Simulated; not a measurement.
# Calculated records

### TaV2: parallel and opposed starts

Symmetry: Fd-3m, No. 227, cubic system. The conventional cell has a = 7.160 Å, b = 7.160 Å, c = 7.160 Å, α = 90.00°, β = 90.00°, γ = 90.00°. Nearest to Ta lie 12 V at 2.97 Å and 4 Ta at 3.10 Å. V has 6 V at 2.53 Å and 6 Ta at 2.97 Å nearest. Farther neighbours are not listed.

```
method                    : PBE; plane-wave spin-polarised DFT, collinear, default PAW files, self-consistent single point (and 1 further level or step)
program                   : unnamed code
settings of one run       : cutoff 420 eV, 10×10×10 k-mesh, Fermi-Dirac occupations, smearing width 0.1 eV, search for lower states off, start orbitals atoms, PAW set soft 2
cost                      : 2 runs, 59 s in all on 4 threads of Intel Xeon Platinum 8488C (Sapphire Rapids), shared host (the runs of this entry)
notes                     : The program’s warnings: seeded moment not kept. Functional: PBE. The cell is a database entry; whether it is the phase that this substance takes at low temperature was not checked, so the results belong to this structure alone. The program’s own search for lower states was off in the run that this rests on.
lowest state found        : non-magnetic
starts that kept a moment : 0 of 2
```

None of the 2 starts keeps a moment, so these runs find no magnetism at this level; orders in larger cells may still exist. The runs' energies spread over under 0.001 meV an atom.

[Logs and program files are shortened in this print: banners, set-up blocks, solver, clock and traceback lines can be left out without a mark of their own.]

[Logs are printed without paths, hosts, clocks, repeated set-up lines and the standing remarks that a program may print on its own settings, such as how far it seeks lower states.]

[Hosts, paths, dates, database ids (printed as entryN), source tags and the programs' standing remarks are cut or masked in the printed files.]

[Where a cell is said to come from a database of computed structures, the database is the Materials Project.]
